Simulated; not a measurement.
# Simulated XPS, UPS and emission spectra of RbNO3

Wanted: projected DOS of RbNO3, weighted into photoemission and X-ray emission spectra, at several levels of theory.

Method: DFT, PBEsol, plane-wave PAW, default files, scalar-relativistic, in the first sound run; inputs show where later runs differ.

## Step 1: The starting structure

It takes space group R3m (No. 160, trigonal). The conventional cell has a = 5.639 Å, b = 5.639 Å, c = 10.381 Å, α = 90.00°, β = 90.00°, γ = 120.00°. Rb has 9 O at 2.92 to 3.13 Å nearest. Nearest to O lie 1 N at 1.27 Å and 3 Rb at 2.92 to 3.13 Å. Nearest to N lie 3 O at 1.27 Å. Farther neighbours and most contacts between anions are not listed.

## Step 2: Self-consistent run, DOS and bands

The base run gives the projected DOS, from which the spectra are built. The DOS is taken on a denser mesh than the density.

Contents of input.yaml:

```yaml
crystal:
  lattice:
    - [2.8197236477, 1.627968207, 3.4602663446]
    - [-2.8197236477, 1.627968207, 3.4602663446]
    - [0.0, -3.255936414, 3.4602663446]
  atoms:
    - { symbol: Rb, position: [0.505086, 0.505086, 0.505086] }
    - { symbol: O, position: [0.0951, 0.0951, 0.705558] }
    - { symbol: O, position: [0.705558, 0.0951, 0.0951] }
    - { symbol: O, position: [0.0951, 0.705558, 0.0951] }
    - { symbol: "N", position: [0.966257, 0.966257, 0.966257] }
kpoints:
  mp_grid: { grid: [6, 6, 6] }
  band_path:
    path:
      - [[0.0, 0.0, 0.0], [0.5, 0.5, 0.5], [0.685769, 0.314231, 0.5]]
      - [[0.5, -0.314231, 0.314231], [0.5, 0.0, 0.0], [0.0, 0.0, 0.0], [0.407116, -0.407116, 0.0]]
      - [[0.592884, 0.0, 0.407116], [0.5, 0.0, 0.5], [0.0, 0.0, 0.0]]
    npoints: 12
scf:
  occupations: { method: fermi_dirac, width: 0.02 }
  n_extra_bands: 14
hamiltonian:
  xc: pbesol
  pseudopotentials: { kind: paw }
output:
  forces: true
  stress: true
  dos:
    projected: true
    de: 0.05
    e_range: [-30, 12]
    nscf_kmesh: { grid: [10, 10, 10] }
  fatbands: true
```

Run with:

```bash
> dft run input.yaml --threads 2 --pin off --max-ram 4096MiB --backend cpu --events-out ev --progress --plain --runs-dir out
```

Numbers of over 12 decimals in the logs are rounded to 6 here.

Log:

```text
scf.n_extra_bands = 14 over 16 filled bands (N_el = 32.0): the run solves 30 bands
Engine: dft, aarch64-unknown-linux-gnu
Pseudopotentials: kind: paw
Pseudopotential: Rb, paw, valence charge 9, recommended cutoff 420 eV (normal), Rb.paw
Pseudopotential: O, paw, valence charge 6, recommended cutoff 420 eV (normal), O.paw
Pseudopotential: N, paw, valence charge 5, recommended cutoff 420 eV (normal), N.paw
Functional definition: PBEsol
  exchange = pbesol_x
  correlation = pbesol_c
Crystal: 5 atoms, lattice volume = 95.304 Å³
Basis set: ecut = 420 eV, 1883 PW (Γ), exchange–correlation on 64×64×64 points (8 copies of the dense FFT grid, shifted against one another)
Bands: 30, of which v1, the nominal top of the filled ones, is band 16 counted from 1 (15 counted from 0)
Symmetry: 6 space group operations
Space group: R3m (ITA 160), of the structure as read, at distance tolerance 4.6e-5 Å
k-points: 32 of 216 (time reversal used)
Non-local potential: Rb, projectors of the file, l = 0: 3, l = 1: 2, l = 2: 2
Non-local potential: O, projectors of the file, l = 0: 2, l = 1: 2, l = 2: 1
Non-local potential: N, projectors of the file, l = 0: 2, l = 1: 2, l = 2: 1
PAW form: soft (Blöchl's): semilocal exchange-correlation on the pseudo side does not see the compensation charge
PAW frozen core: Rb, regenerated for the run's functional, and the local potential with it (the file was generated under x = pbe(κ = 0.804, μ = 0.219515), c = pbe(β = 0.066725))
PAW frozen core: O, regenerated for the run's functional, and the local potential with it (the file was generated under x = pbe(κ = 0.804, μ = 0.219515), c = pbe(β = 0.066725))
PAW frozen core: N, regenerated for the run's functional, and the local potential with it (the file was generated under x = pbe(κ = 0.804, μ = 0.219515), c = pbe(β = 0.066725))
PAW one-centre angular grid: Rb, 110 points (default); XC on 64 Gauss nodes
PAW one-centre angular grid: O, 110 points (default); XC on 64 Gauss nodes
PAW one-centre angular grid: N, 110 points (default); XC on 64 Gauss nodes
Initial density: superposition of atomic densities (neutral atoms: chi_scale 0, normalization atom), corrected by the library's trained network
Initial wavefunctions: pseudopotential atomic-orbital guess
Functional: x = pbesol(κ = 0.804, μ = 0.123457), c = pbesol(β = 0.046)
SCF iter   1: F=—  HF=-5275.808988 eV  |F-HF|=—  |Δ(HF+E_count)|=         —  Δρ=6.07e-3  dr2=2.16e-2  ethr=1.77e-3  ⟨swp⟩=6.3  Hψ=4967  notcnv=0  defer=21
preconditioner: auto → Resta (q_TF=auto, 2.275 Å⁻¹)  ε∞=2.3  [insulator: Δε(μ)=3.009 eV  Ē_g=17.575 eV  σ=0.020 eV  W_gap=1.00  n_scr=20 (ndim 8)  ℏωp=20.1 eV  f_vac=0.230  D(μ)=0.00/eV (n_scr^D=0)  ε∞_Penn≈2.3]
SCF iter   2: F=—  HF=-5275.804995 eV  |F-HF|=—  |Δ(HF+E_count)|=   3.99e-3  Δρ=1.56e-3  dr2=1.20e-3  ethr=6.74e-5  ⟨swp⟩=2.2  Hψ=1929  notcnv=0  defer=207
SCF iter   3: F=—  HF=-5275.805351 eV  |F-HF|=—  |Δ(HF+E_count)|=   3.56e-4  Δρ=3.80e-4  dr2=8.30e-5  ethr=3.75e-6  ⟨swp⟩=2.0  Hψ=1222  notcnv=0  defer=207
SCF iter   4: F=—  HF=-5275.805447 eV  |F-HF|=—  |Δ(HF+E_count)|=   9.58e-5  Δρ=1.88e-4  dr2=2.60e-5  ethr=2.59e-7  ⟨swp⟩=2.0  Hψ=1189  notcnv=0  defer=207
SCF iter   5: F=—  HF=-5275.805453 eV  |F-HF|=—  |Δ(HF+E_count)|=   5.96e-6  Δρ=4.69e-5  dr2=1.96e-6  ethr=8.13e-8  ⟨swp⟩=2.0  Hψ=1088  notcnv=0  defer=207
SCF iter   6: F=—  HF=-5275.805455 eV  |F-HF|=—  |Δ(HF+E_count)|=   1.87e-6  Δρ=1.04e-5  dr2=1.40e-7  ethr=6.12e-9  ⟨swp⟩=2.0  Hψ=1114  notcnv=0  defer=207
SCF iter   7: F=-5275.805455 eV  HF=-5275.805455 eV  |F-HF|=1.96e-8  |Δ(HF+E_count)|=   2.73e-7  Δρ=2.27e-6  dr2=8.57e-9  ethr=3.13e-10  ⟨swp⟩=10.6  Hψ=5109  notcnv=0
SCF 1 converged in 7 iterations: F = -5275.805455 eV  dr2 = 8.57e-9
  greatest PAW one-centre occupation: 0.973 electrons in one spin orbital (limit 2), on the Rb atom at site 0 (counted from 0), in its partial waves of l = 0
NSCF: frozen V_eff on 87 k-points
NSCF: frozen V_eff on 116 k-points
SCF converged after 7 iterations
Free energy (F): -5275.805455 eV
Harris-Foulkes:  -5275.805455 eV  (|F-HF|=1.96e-8)
Internal energy: -5275.805455 eV  (E = F + TS)
E sigma→0 (E₀):  -5275.805455 eV
Fermi energy:    2.953830 eV
--- Per-component energies (eV) ---
  E_band       = -263.066741
  E_kinetic    = 844.650763
  E_local      = -2589.060397  (includes V_loc(G=0)·N_el)
  E_nonlocal   = 365.470267
  E_hartree    = 883.324019
  E_xc         = -403.492336
  E_vxc        = -487.322662  (∫ρ·V_xc dr)
  E_paw        = -3147.906215  (= ΣΔE_a)
  E_vpaw       = -163.458742  (= ΣTr[D̂ρ^β])
  E_aug_tail   = 0.007321  (compensation charges beyond the density's cutoff)
  E_ewald      = -1229.056509
  E_core_change = 0.257633  (= ΣΔE_core)
  E_smearing   = -0.000000  (= −TS)
  E_closure    = -0.000000  (closes the sum)
  Σ components = -5275.805455   (vs F -5275.805455, Δ=0.00e0)
--- Forces (eV/Å), atoms counted from 1 ---
  atom   1  Rb     0.00000000     0.00000000     0.10883056
  atom   2  O      0.00000000    -0.69022504    -0.02207071
  atom   3  O      0.59775242     0.34511252    -0.02207071
  atom   4  O     -0.59775242     0.34511252    -0.02207071
  atom   5  N     -0.00000000     0.00000000    -0.04264234
  max |Σ_I F_I| component: 2.39e-5 eV/Å
--- Stress (GPa, compression-positive) ---
       -2.820765       0.000000      -0.000000
        0.000000      -2.820765       0.000000
       -0.000000       0.000000      -0.641345
  P = ⅓ Tr σ = -2.0943 GPa (-20.943 kbar)
--- Band table (eV; the first three rows and the last of 32) ---
  k-point 0: bands = [... 12 lower, -0.4753, -0.4369, -0.4369, 1.3754, 4.9200, 6.1138, 9.4816, 9.4816, ... 10 higher]
  k-point 1: bands = [... 12 lower, -0.5385, -0.3916, -0.3765, 1.3183, 4.8922, 6.4785, 9.3453, 9.6598, ... 10 higher]
  k-point 2: bands = [... 12 lower, -0.5969, -0.3244, -0.3007, 1.2048, 4.8646, 7.3357, 9.0237, 10.0576, ... 10 higher]
  k-point 31: bands = [... 12 lower, -0.5704, -0.1681, -0.1681, 1.4279, 4.4583, 8.3547, 9.5053, 10.4392, ... 10 higher]
```

Run time: 28 s. Hardware: 2 threads of Arm Neoverse V1, shared host; peak memory 0.42 GiB.

The column dr2 measures how far the density is from self-consistency, as an energy; F and HF (Harris–Foulkes) agree once it is small.

This step gave:

* free energy: -5275.8055 eV
* Fermi energy: 2.954 eV
* symmetry operations: 6
* pressure: -2.094 GPa
* gap on the k-mesh: 3.030 eV
* zero of energy: valence-band maximum
* share of occupied states in no projected shell: 0.0065 of the occupied states in the window
* gap on the path: 3.030 eV
* least direct gap on the path: 3.030 eV
* valence top on path: 0 eV

The electronic bands at the labelled points (eV, zero at the valence-band maximum; v1 is the highest filled band, c1 the lowest empty one):

```csv
point,v4,v3,v2,v1,c1,c2
Γ,-1.90,-1.86,-1.86,-0.05,3.49,4.69
halfway,-2.01,-1.67,-1.67,-0.03,3.15,6.01
T,-2.00,-1.60,-1.60,0.00,3.03,6.93
halfway,-1.99,-1.64,-1.60,-0.04,3.12,7.00
H2,-1.98,-1.71,-1.62,-0.14,3.30,7.09
jump to H0,-1.98,-1.71,-1.62,-0.14,3.30,7.09
halfway,-1.99,-1.78,-1.65,-0.27,3.46,6.82
L,-2.05,-1.73,-1.68,-0.28,3.43,6.59
halfway,-2.00,-1.77,-1.77,-0.17,3.45,5.45
Γ,-1.90,-1.86,-1.86,-0.05,3.49,4.69
halfway,-1.95,-1.81,-1.73,-0.23,3.49,5.77
S0,-1.98,-1.80,-1.63,-0.23,3.44,6.84
jump to S2,-1.98,-1.80,-1.63,-0.23,3.44,6.84
halfway,-1.96,-1.81,-1.62,-0.20,3.43,6.85
F,-1.95,-1.82,-1.62,-0.19,3.43,6.85
halfway,-1.93,-1.81,-1.73,-0.14,3.39,5.80
Γ,-1.90,-1.86,-1.86,-0.05,3.49,4.69
```

Of the projections kept (Rb s, Rb p, O s, O p, N s, N p, not projected), the largest for each band there; the rest of the weight can lie on other orbitals:

```csv
point,v4,v3,v2,v1,c1,c2
Γ,O p 0.97,O p 0.99,O p 0.99,O p 1.00,O p 0.59,Rb s 0.77
T,O p 0.97,O p 0.99,O p 0.99,O p 1.00,O p 0.49,not projected 0.40
H2,O p 0.97,O p 0.98,O p 0.99,O p 0.99,O p 0.57,not projected 0.86
H0,O p 0.97,O p 0.98,O p 0.99,O p 0.99,O p 0.57,not projected 0.86
L,O p 0.98,O p 0.98,O p 0.98,O p 0.99,O p 0.57,not projected 0.61
Γ,O p 0.97,O p 0.99,O p 0.99,O p 1.00,O p 0.59,Rb s 0.77
```

The electronic bands as a text plot (rows in eV, shown from -8.0 to 4.7 only; labels by their first letter):

```
    4.4 |                                +
    3.9 |
    3.4 |+++++++      +++++++++++++++++++++++++++++++++++++++++++
    2.8 |       ++++++
    2.3 |
    1.8 |
    1.3 |
    0.7 |
    0.2 |**************                 ***                    **
   -0.3 |              *****************   ********************
   -0.9 |
   -1.4 |      **************                     ********
   -1.9 |********************************************************
   -2.4 |                 **********          ******
   -3.0 |
   -3.5 |
   -4.0 |
   -4.6 |
   -5.1 |
   -5.6 |
   -6.1 |
   -6.7 |      **************                     ***
   -7.2 |******        ******************************************
   -7.7 |********************************************************
         Γ         T   H|H      L        Γ         S|SF         Γ
```

The DOS has structure finer than the step of the table below, so its rows give means over 2 eV, whole bins alone (the curve runs from -26.9 to 13.3 eV). Peaks (eV: height): total -19.9: 40, -8.7: 24.5, -7.0: 28.0, -2.0: 20.7; O 2p -7.0: 14.5, -2.0: 20.2, -1.7: 17.3, -0.2: 10.4; Rb 4p -8.7: 22.4; O 2s -25.4: 7.89, -19.9: 23.9, -9.6: 3.15, -7.0: 7.10; N 2p -19.9: 13.6, -7.6: 8.88, -7.0: 4.07, 3.4: 3.74.

* holds the states left over by the projection beside any projected weight of its own. Table of DOS by E, zero at the valence-band maximum; means over each step; 7 of 9 lines; values in states/eV/cell:

```csv
E (eV),total,O 2p,Rb 4p,O 2s,N 2p,Rb 5p*,N 2s
-24,1.000,0.00443,0,0.00200,9.5e-4,0,0.00220
-22,0,0,0,0,0,0,0
-20,2.00,0.0986,8.1e-4,1.20,0.681,0,0
-18,0,0,0,0,0,0,0
-16,0,0,0,0,0,0,0
-14,0,0,0,0,0,0,0
-12,0,0,0,0,0,0,0
-10,1.000,0.289,0.207,0.378,0.00185,0.00875,0.0867
-8,4.76,0.966,2.68,0.340,0.715,0.0260,0.0246
-6,1.24,0.640,0.0734,0.318,0.180,0.0184,5.2e-5
-4,0,0,0,0,0,0,0
-2,4.00,3.89,0,0.00192,0.00179,0.0730,2.7e-5
0,1.00,0.993,0,1.7e-4,1.1e-4,0.00695,3.5e-5
2,6.3e-4,3.2e-4,0,0,2.2e-4,1.7e-5,0
4,1.01,0.567,0,0.00363,0.366,0.0389,2.5e-4
6,0.926,0.0501,0,0.0495,0.0125,0.370,0.0282
8,2.47,0.235,0,0.0604,0.0734,1.67,0.189
10,3.75,0.277,0,0.0393,0.0821,3.01,0.180
12,2.90,0.219,0,0.0535,0.189,2.38,0.0392
```

This run's widths, added to any smearing of the DOS itself: Gaussian 0.45 eV, Lorentzian 0.05 eV plus 0.08 an eV of depth. Intensity against binding energy, zero at the valence-band maximum; values in % of the maximum within 13 eV:

```csv
binding energy (eV),40.8 eV,1486.7 eV,9251.7 eV
-1,0.685,0.393,0.350
0,29.3,3.87,0.786
1,6.07,1.21,0.594
2,91.5,11.7,2.19
3,3.57,1.29,0.933
4,1.44,1.44,1.28
5,1.76,2.37,2.11
6,4.95,5.90,4.85
7,34.0,30.9,22.6
8,18.5,46.1,44.4
9,15.3,75.0,74.1
10,6.71,20.8,18.3
11,1.66,5.22,4.89
12,0.844,2.55,2.51
13,0.582,1.69,1.74
14,0.487,1.37,1.46
15,0.482,1.31,1.42
16,0.569,1.48,1.58
17,0.823,2.01,2.00
18,1.56,3.50,3.07
19,4.25,8.77,6.44
20,8.09,16.3,11.4
21,3.25,7.73,7.69
22,1.44,5.59,9.17
23,1.12,8.48,18.3
24,1.56,18.8,44.3
25,2.79,21.4,44.5
26,2.24,11.3,19.2
```

Maxima picked by a test of local sharpness, so broad peaks and shoulders can be missing; peaks within 0.45 eV of a curve's cut are left out. Valence peaks, by row:

```csv
photon energy (eV),binding energy (eV),height (% of the maximum within 13 eV),main shell,its share (%)
40.8,19.87,8.25,N 2p,58.71
40.8,8.571,19.47,Rb 4p,52.66
40.8,7.071,34.42,O 2p,65.76
40.8,1.871,100,O 2p,99.8
40.8,0.1714,41.76,O 2p,99.77
1487,24.57,23.27,Rb 4s,78.92
1487,19.87,16.6,O 2s,90.56
1487,8.621,100,Rb 4p,93.11
1487,7.071,31.33,O 2s,45.35
1487,1.871,12.68,O 2p,93.24
1487,0.1714,5.371,O 2p,91.88
9252,24.47,53.19,Rb 4s,95.15
9252,19.92,11.47,O 2s,76.27
9252,8.621,100,Rb 4p,96.2
```

The intensity has structure finer than the step of the table below, so its rows give means over 1 eV, whole bins alone (the curve runs from -26.9 to 1.40 eV). Peaks (eV: height): O K -7.1: 25.6, -1.9: 99.7, -0.2: 34.5; O K, E along x -7.0: 32.0, -2.0: 77.5, -0.2: 49.3; O K, E along y -7.0: 32.0, -2.0: 77.5, -0.2: 49.3; O K, E along z -7.6: 21.3, -1.7: 164; N K -19.9: 51.7, -7.4: 99.8.

Shapes are the site's partial DOS without matrix elements, which overweights lines from ligand s bands. Intensity against emission energy less the core level's binding energy, zero at the valence-band maximum; means over each step; 7 of 8 lines; values in % of the unpolarised maximum:

```csv
emission energy less the core level's binding energy (eV),O K,"O K, E along x","O K, E along y","O K, E along z",N K,"N K, E along x","N K, E along y"
-26,1.26,1.87,1.87,0.0429,1.22,1.75,1.75
-25,1.44,2.13,2.13,0.0594,1.73,2.51,2.51
-24,0.814,1.19,1.19,0.0637,2.60,3.81,3.81
-23,0.462,0.666,0.666,0.0547,4.38,6.46,6.46
-22,0.416,0.597,0.597,0.0533,9.02,13.4,13.4
-21,0.674,0.983,0.983,0.0573,24.1,36.1,36.1
-20,1.14,1.67,1.67,0.0642,47.9,71.7,71.7
-19,0.786,1.14,1.14,0.0731,31.1,46.4,46.4
-18,0.382,0.531,0.531,0.0848,11.5,17.0,17.0
-17,0.264,0.346,0.346,0.101,5.29,7.67,7.67
-16,0.241,0.301,0.301,0.122,3.13,4.35,4.35
-15,0.260,0.314,0.314,0.152,2.20,2.85,2.85
-14,0.315,0.375,0.375,0.195,1.79,2.08,2.08
-13,0.429,0.511,0.511,0.265,1.69,1.68,1.68
-12,0.683,0.831,0.831,0.388,1.90,1.53,1.53
-11,1.54,1.99,1.99,0.653,2.67,1.66,1.66
-10,5.14,6.95,6.95,1.52,5.41,2.55,2.55
-9,8.03,9.43,9.43,5.23,17.6,5.92,5.92
-8,13.6,12.3,12.3,16.2,66.4,17.8,17.8
-7,22.7,27.8,27.8,12.5,78.1,52.9,52.9
-6,7.35,9.63,9.63,2.79,18.9,17.3,17.3
-5,2.30,2.61,2.61,1.69,4.76,3.49,3.49
-4,2.51,2.53,2.53,2.49,2.27,1.57,1.57
-3,14.6,15.8,15.8,12.4,1.43,1.01,1.01
-2,81.7,63.7,63.7,118,1.21,0.970,0.970
-1,33.1,22.6,22.6,54.1,0.745,0.558,0.558
0,25.6,36.3,36.3,4.17,0.555,0.425,0.425
```

Shapes are the site's partial DOS without matrix elements, which overweights lines from ligand s bands. Emission peaks, by row:

```csv
line,energy (eV),height (%)
O K,-7.071,25.63
O K,-1.871,100
O K,-0.2214,34.53
"O K, E along x",-9.371,9.837
"O K, E along x",-6.971,32.02
"O K, E along x",-2.021,78
"O K, E along x",-0.1714,49.37
"O K, E along y",-9.371,9.837
"O K, E along y",-6.971,32.02
"O K, E along y",-2.021,78
"O K, E along y",-0.1714,49.37
"O K, E along z",-7.621,21.34
"O K, E along z",-1.721,164.5
N K,-19.87,51.78
N K,-7.421,100
"N K, E along x",-19.87,77.51
"N K, E along x",-6.971,61.69
"N K, E along y",-19.87,77.51
"N K, E along y",-6.971,61.69
"N K, E along z",-7.571,225.7
```

Recipe: projected DOS times atomic cross section and asymmetry factor (unpolarised light, 45° from the beam), occupied states only, Fermi edge at 20 K, a Lorentzian width of 0.05 eV growing by 0.08 eV per eV of binding energy, and a resolution of 0.45 eV. Curves are cut 10 eV under the photon energy, above any shell that the free atom's threshold puts out of reach, or at the lower edge of the window: 26.9 eV at 40.8 eV, 26.9 eV at 1486.7 eV and 26.9 eV at 9251.7 eV. A star in tables and legends marks shells that hold the states left over by the projection (0.7 % of the filled ones), a stand-in for orbitals that the files don't project on. Matrix elements of the solid and inelastic losses aren't modelled, nor non-dipole terms, which matter above 3 keV.

How the area divides among the shells (%):

```csv
shell,40.8 eV,1486.7 eV,9251.7 eV
Rb 4s,0.2,16.8,40.6
Rb 4p,7.6,47.8,43.7
O 2s,5.9,25.8,13.4
O 2p,71.9,5.9,0.5
N 2s,1.4,3.0,1.4
N 2p,12.9,0.6,0.0
```

Cross sections used, in Mb an electron:

```csv
shell,40.8 eV,1486.7 eV,9251.7 eV
Rb 4s,0.043,0.0017,4.1e-5
Rb 4p,0.44,0.0014,1.2e-5
O 2s,0.40,9.4e-4,4.8e-6
O 2p,1.6,6.3e-5,5.3e-8
N 2s,0.52,5.8e-4,2.6e-6
N 2p,1.3,2.8e-5,2.1e-8
```

At this level the gap is 3.03 eV on the path.

(Part 1 of 3 ends here.)

[Logs are printed without paths, hosts, clocks, repeated set-up lines and the standing remarks that a program may print on its own settings, such as how far it seeks lower states.]

[Hosts, paths, dates, database ids (printed as entryN), source tags and the programs' standing remarks are cut or masked in the printed files.]

[Maps of the electrostatic potential energy from the program leave out the sawtooth potential of an applied field or a dipole correction, so their vacuum need not be flat; work functions include it.]

[Peak lists hold at most the 14 tallest peaks of each spectrum; further lines can be left out.]
